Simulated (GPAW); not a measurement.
# CrTe4Au: which magnetic order is lowest

Wanted: the moments of CrTe4Au and the energy of each order that was tried.

Calculated with GPAW 26.7.0; PBE with U = 3.5 eV on Cr d; plane waves with GPAW's PAW setups, scalar-relativistic.

**1. Starting point**

Symmetry: P2/m, No. 10, monoclinic system. Conventional cell: a = 5.608 Å, b = 4.042 Å, c = 7.573 Å, α = 90.00°, β = 91.10°, γ = 90.00°. Cr has 6 Te at 2.75 to 2.77 Å nearest. Nearest to Te lie 2 Au at 2.69 Å and 1 Cr at 2.75 Å. Nearest to Te lie 2 Cr at 2.77 Å and 1 Te at 2.85 Å and 1 Au at 3.32 Å. Nearest to Au lie 6 Te at 2.69 to 3.32 Å. Farther neighbours and most contacts between anions are not listed.

The cell comes from a database of computed structures and need not be the stable phase.

**2. Run 1 (ferro +)**

Parallel moments need no larger cell; this start tests for a ferromagnetic state only. A Hubbard U of customary size acts on the open shell; it was not fitted to this crystal.

Contents of order1.py:

```python
import json
import numpy as np
from ase import Atoms
from ase.parallel import paropen, parprint
from gpaw import GPAW

atoms = Atoms(['Cr', 'Te', 'Te', 'Te', 'Te', 'Au'],
    cell=[[5.60789917, 0.0, 0.0],
         [0.0, 4.04164281, 0.0],
         [-0.14487785, 0.0, 7.57168336]],
    scaled_positions=[[0.0, 0.5, 0.5],
         [0.78514469, 0.5, 0.16999537],
         [0.70268527, 0.0, 0.61605974],
         [0.21485531, 0.5, 0.83000463],
         [0.29731473, 0.0, 0.38394026],
         [0.0, 0.0, 0.0]],
    pbc=True,
    magmoms=[3.0, 0.0, 0.0, 0.0, 0.0, 0.0])
atoms.calc = GPAW(mode={'name': 'pw', 'ecut': 550},
    xc='PBE',
    kpts={'size': (6, 6, 6), 'gamma': True},
    occupations={'name': 'fermi-dirac', 'width': 0.05},
    convergence={'density': 1e-05, 'energy': 1e-05},
    maxiter=200,
    setups={'Cr': ':d,3.5'},
    symmetry={'tolerance': 1e-4},
    txt='order1.txt')
e = atoms.get_potential_energy(force_consistent=True)
res = {'free_energy': e, 'energy_sigma0': atoms.get_potential_energy(), 'fermi_energy': atoms.calc.get_fermi_level()}
res['moments'] = atoms.get_magnetic_moments().tolist()
res['total'] = atoms.get_magnetic_moment()
parprint('site moments (muB):', np.round(res['moments'], 3))
parprint(f"total moment: {res['total']:.3f} muB")
parprint(f'free energy: {e:.6f} eV')
atoms.calc.write('order1.gpw')
with paropen('results.json', 'w') as f:
    json.dump(res, f)
```

Launch:

```bash
$ OMP_NUM_THREADS=1 mpirun -n 4 gpaw python order1.py > order1.log
```

Numbers of over 12 decimals in the logs are rounded to 6 here.

The program printed:

```text
site moments (muB): [ 3.395e+00 -6.500e-02 -1.320e-01 -6.500e-02 -1.320e-01  1.000e-03]
total moment: 3.073 muB
free energy: -25.088014 eV

--- order1.txt ---
Input parameters:
  mode=PW(ecut=550),
  convergence={'density': 1e-05, 'energy': 1e-05},
  kpts=MonkhorstPack(size=(6, 6, 6), gamma=True),
  maxiter=200,
  occupations=Occupations(name='fermi-dirac', width=0.05),
  setups={'Cr': ':d,3.5'},
  symmetry=Symmetry(tolerance=0.0001),
  xc=XC(name='PBE')

Diagonalizing LCAO Hamiltonian
Converting LCAO to pw mode

            Te

         Cr      Te

           Te
                    Te

       Au

Atoms  # Å, Bohr magnetons
|   | symbol |         x |        y |        z |    initial magnetic moments |
|---|--------|-----------|----------|----------|-----------------------------|
| 0 |     Cr | -0.072439 | 2.020821 | 3.785842 | ( 0.0000,  0.0000,  3.0000) |
| 1 |     Te |  4.378384 | 2.020821 | 1.287151 | ( 0.0000,  0.0000,  0.0000) |
| 2 |     Te |  3.851335 | 0.000000 | 4.664609 | ( 0.0000,  0.0000,  0.0000) |
| 3 |     Te |  1.084638 | 2.020821 | 6.284532 | ( 0.0000,  0.0000,  0.0000) |
| 4 |     Te |  1.611687 | 0.000000 | 2.907074 | ( 0.0000,  0.0000,  0.0000) |
| 5 |     Au |  0.000000 | 0.000000 | 0.000000 | ( 0.0000,  0.0000,  0.0000) |

Unit cell  # Å
| periodic |         x |        y |        z |  lengths |    angles |
|----------|-----------|----------|----------|----------|-----------|
|      yes |  5.607899 | 0.000000 | 0.000000 | 5.607899 | 90.000000 |
|      yes |  0.000000 | 4.041643 | 0.000000 | 4.041643 | 91.096173 |
|      yes | -0.144878 | 0.000000 | 7.571683 | 7.573069 | 90.000000 |

Number of symmetries: 4

BZ-sampling:
  Number of BZ points: 216
  Number of IBZ points: 80

  Monkhorst-Pack size: [6, 6, 6]
  Monkhorst-Pack shift: [0.083333, 0.083333, 0.083333]

K-points  # in reciprocal-cell coordinates
|     |                                coordinates |     weight |
|-----|--------------------------------------------|------------|
|   0 | (  0.00000000,   0.00000000,   0.00000000) | 0.00462963 |
|   1 | (  0.00000000,   0.00000000,   0.16666667) | 0.00925926 |
|   2 | (  0.00000000,   0.00000000,   0.33333333) | 0.00925926 |
|   3 | (  0.00000000,   0.00000000,   0.50000000) | 0.00462963 |
|   4 | (  0.00000000,   0.16666667,   0.00000000) | 0.00925926 |
|   5 | (  0.00000000,   0.16666667,   0.16666667) | 0.01851852 |
|   6 | (  0.00000000,   0.16666667,   0.33333333) | 0.01851852 |
|   7 | (  0.00000000,   0.16666667,   0.50000000) | 0.00925926 |
|   8 | (  0.00000000,   0.33333333,   0.00000000) | 0.00925926 |
|   9 | (  0.00000000,   0.33333333,   0.16666667) | 0.01851852 |
| ... |                                            |            |
|  79 | (  0.50000000,   0.50000000,   0.50000000) | 0.00462963 |

Plane wave coefficients: 5055
Cutoff: 550.0 eV

Spin-components: 2 (collinear spins)
Bands:           31
Projectors:      32
Spin-degeneracy: 1
Datatype:        complex128

Parallelization:
  kpt:    4
  domain: 1
  band:   1

Density:
  Valence electrons: 41.0
  Components: 2
  Grid points: [32 24 42]
  Charge: 0.0  # |e|

Potential:
  Grid points: [32 24 42]

species:
  Cr:
    name:    Chromium
    Z:       24.0
    valence: 6
    core:    18
    charge:  0.0  # [|e|]
    Hubbard: {U: 3.5,  # eV
              l: 2,
              scale: True}
    compensation charges:
      type: gauss
      rc: 0.35  # [Å]
      lmax: 2
    cutoffs:
      filter: 2.14  # [Å]
      core: 3.04  # [Å]
    projectors
    | kind |    occ | energy [eV] | rcut [Å] |
    |------|--------|-------------|----------|
    |   4s |  1.000 |      -4.007 |    1.164 |
    |   4p |  0.000 |      -0.989 |    1.217 |
    |   3d |  5.000 |      -2.913 |    1.111 |
    |    s |        |      23.205 |    1.164 |
    |    p |        |      26.223 |    1.217 |
    |    d |        |      24.299 |    1.111 |

    Using partial waves for Cr as LCAO basis

  Te:
    name:    Tellurium
    Z:       52.0
    valence: 6
    core:    46
    charge:  0.0  # [|e|]
    compensation charges:
      type: gauss
      rc: 0.36  # [Å]
      lmax: 2
    cutoffs:
      filter: 2.09  # [Å]
      core: 3.17  # [Å]
    projectors
    | kind |    occ | energy [eV] | rcut [Å] |
    |------|--------|-------------|----------|
    |   5s |  2.000 |     -15.089 |    1.180 |
    |   5p |  4.000 |      -5.955 |    1.196 |
    |    s |        |      12.123 |    1.180 |
    |    p |        |      21.256 |    1.196 |
    |    d |        |       0.000 |    1.238 |

    Using partial waves for Te as LCAO basis

  Au:
    name:    Gold
    Z:       79.0
    valence: 11
    core:    68
    charge:  0.0  # [|e|]
    compensation charges:
      type: gauss
      rc: 0.42  # [Å]
      lmax: 2
    cutoffs:
      filter: 2.33  # [Å]
      core: 2.81  # [Å]
    projectors
    | kind |    occ | energy [eV] | rcut [Å] |
    |------|--------|-------------|----------|
    |   6s |  1.000 |      -5.728 |    1.323 |
    |   6p |  0.000 |      -0.775 |    1.323 |
    |   5d | 10.000 |      -6.891 |    1.323 |
    |    s |        |      21.484 |    1.323 |
    |    p |        |      26.436 |    1.323 |
    |    d |        |      20.321 |    1.323 |

    Using partial waves for Au as LCAO basis

Reference energy: -1284343.382294  # eV

eigensolver:
  PPCG
  Converge bands: occupied
  niter=2

density mixing:
  MSR1-Mixer
  Pratt-step length: 0.05
  Maximum mixing coefficient: 0.75
  Old densities: 10
  SVD Regularization: 0.005
  Good broyden scale: 1.0
  Trust region scale: 1.0
  Backstep threshold: 4.0
  History deletion threshold: 6.0
  Fourier metric: weight=20.0, sigma=0.015

occupation numbers:
  Fermi-Dirac:
    width: 0.0500  # eV

poisson solver:
  ecut: 4400.0  # eV

xc functional:
  name: PBE with 2 nearest neighbor stencil

convergence criteria:
- Maximum integral of absolute [dens]ity change: 1e-05 electrons / valence electron
- Maximum [total energy] change in last 3 cyles: 1e-05 eV / valence electron
- Maximum integral of absolute [eigenst]ate change: 4e-08 eV^2 / valence electron
maximum number of iterations: 200

SCF iterations
|iter     |      energy | eigst |  dens |  magmom |
|---------|-------------|-------|-------|---------|
|iter:   1|       0s |  -28.139052 | +0.13 |       |  +2.9819|
|iter:   2|       7s |  -24.621710 | -1.22 | -0.71 |  +2.9550|
|iter:   3|      14s |  -24.250812 | -1.96 | -0.87 |  +2.9955|
|iter:   4|      21s |  -24.411412 | -1.95 | -0.97 |  +3.0516|
|iter:   5|      28s |  -24.794714 | -2.43 | -1.13 |  +3.0656|
|iter:   6|      34s |  -25.038321 | -2.12 | -1.33 |  +3.0381|
|iter:   7|      41s |  -25.076453 | -2.60 | -1.72 |  +3.0284|
|iter:   8|      48s |  -25.080929 | -3.30 | -2.12 |  +3.0367|
|iter:   9|      55s |  -25.082703 | -4.20 | -2.44 |  +3.0572|
|iter:  10|      61s |  -25.083828 | -4.62 | -2.67 |  +3.0817|
|iter:  11|      68s |  -25.083783 | -4.45 | -2.70 |  +3.0864|
|iter:  12|      75s |  -25.083815c| -4.16 | -2.88 |  +3.0801|
|iter:  13|      81s |  -25.083841c| -4.59 | -3.06 |  +3.0733|
|iter:  14|      88s |  -25.083874c| -6.40 | -3.59 |  +3.0725|
|iter:  15|      95s |  -25.083907c| -6.46 | -3.87 |  +3.0721|
|iter:  16|     101s |  -25.083925c| -6.62 | -4.05 |  +3.0724|
|iter:  17|     108s |  -25.083929c| -7.34 | -4.09 |  +3.0727|
|iter:  18|     113s |  -25.083930c| -7.75c| -4.52 |  +3.0729|
|iter:  19|     116s |  -25.083931c| -7.74c| -5.01c|  +3.0729|

Converged in 19 steps
Energy contributions relative to reference atoms: (reference = -1284343.382294)

Energy contributions:
  Kinetic:          20.844598
  Coulomb:         -24.528695
  Zero:              0.782213
  External:          0.000000
  Xc:              -22.177964
  Entropy:          -0.008165
  Spinorbit:         0.000000
  ----------------------------
  Free energy:     -25.088014
  Extrapolated:    -25.083931

dipole moment: (-32.324298, -48.488911, -26.224326)  # |e|*Ang

Total magnetic moment: (0.000000, 0.000000, 3.072949)

Local magnetic moments
|        x |        y |         z |
|----------|----------|-----------|
| 0.000000 | 0.000000 |  3.395021 |  # Cr   0
| 0.000000 | 0.000000 | -0.064575 |  # Te   1
| 0.000000 | 0.000000 | -0.131761 |  # Te   2
| 0.000000 | 0.000000 | -0.064575 |  # Te   3
| 0.000000 | 0.000000 | -0.131761 |  # Te   4
| 0.000000 | 0.000000 |  0.001276 |  # Au   5

Fermi level: 6.044
Eigenvalues  # (at kpt = [0.000, 0.000, 0.000])
| band index |      eig [eV] | occ [0-1] |      eig [eV] | occ [0-1] |
|------------|---------------|-----------|---------------|-----------|
|          0 |        -6.784 |     1.000 |        -6.861 |     1.000 |
|        ... |               |           |               |           |
|         12 |         2.658 |     1.000 |         3.381 |     1.000 |
|         13 |         2.793 |     1.000 |         3.695 |     1.000 |
|         14 |         3.010 |     1.000 |         4.233 |     1.000 |
|         15 |         3.325 |     1.000 |         4.812 |     1.000 |
|         16 |         3.442 |     1.000 |         5.127 |     1.000 |
|         17 |         3.758 |     1.000 |         5.352 |     1.000 |
|         18 |         3.864 |     1.000 |         5.995 |     0.727 |
|         19 |         4.709 |     1.000 |         6.988 |     0.000 |
|         20 |         5.459 |     1.000 |         7.830 |     0.000 |
|         21 |         6.092 |     0.277 |         8.323 |     0.000 |
|         22 |         7.206 |     0.000 |         8.700 |     0.000 |
|         23 |         7.277 |     0.000 |         9.311 |     0.000 |
|         24 |         7.955 |     0.000 |        10.087 |     0.000 |
|         25 |         8.215 |     0.000 |        10.110 |     0.000 |
|         26 |         9.189 |     0.000 |        10.508 |     0.000 |
|         27 |         9.278 |     0.000 |        10.618 |     0.000 |
|        ... |               |           |               |           |
|         30 |        11.860 |     0.000 |        12.191 |     0.000 |

No gap
No difference between direct/indirect transitions
```

Run time: 2.2 min. Hardware: 4 MPI ranks of Intel Xeon Platinum 8488C (Sapphire Rapids), shared host; peak memory 1.5 GiB; 8.6 min of CPU time.

Spin moment in the augmentation sphere by atom:

| atom | spin moment in the augmentation sphere (μB) |
| --- | --- |
| Cr1 | 3.40 |
| Te2 | -0.06 |
| Te3 | -0.13 |
| Te4 | -0.06 |
| Te5 | -0.13 |
| Au6 | 0.00 |

Numbers from this step:

| Property | Result |
| --- | --- |
| magnetization | 3.073 μB |
| final state | ferromagnetic |

After 19 cycles the largest moment stands at 3.40 μB.

(Part 1 of 2 ends here.)

[Logs and program files are shortened in this print: banners, set-up blocks, solver, clock and traceback lines can be left out without a mark of their own.]

[Logs are printed without paths, hosts, clocks, repeated set-up lines and the standing remarks that a program may print on its own settings, such as how far it seeks lower states.]

[Hosts, paths, dates, database ids (printed as entryN), source tags and the programs' standing remarks are cut or masked in the printed files.]

[Where a cell is said to come from a database of computed structures, the database is the Materials Project.]
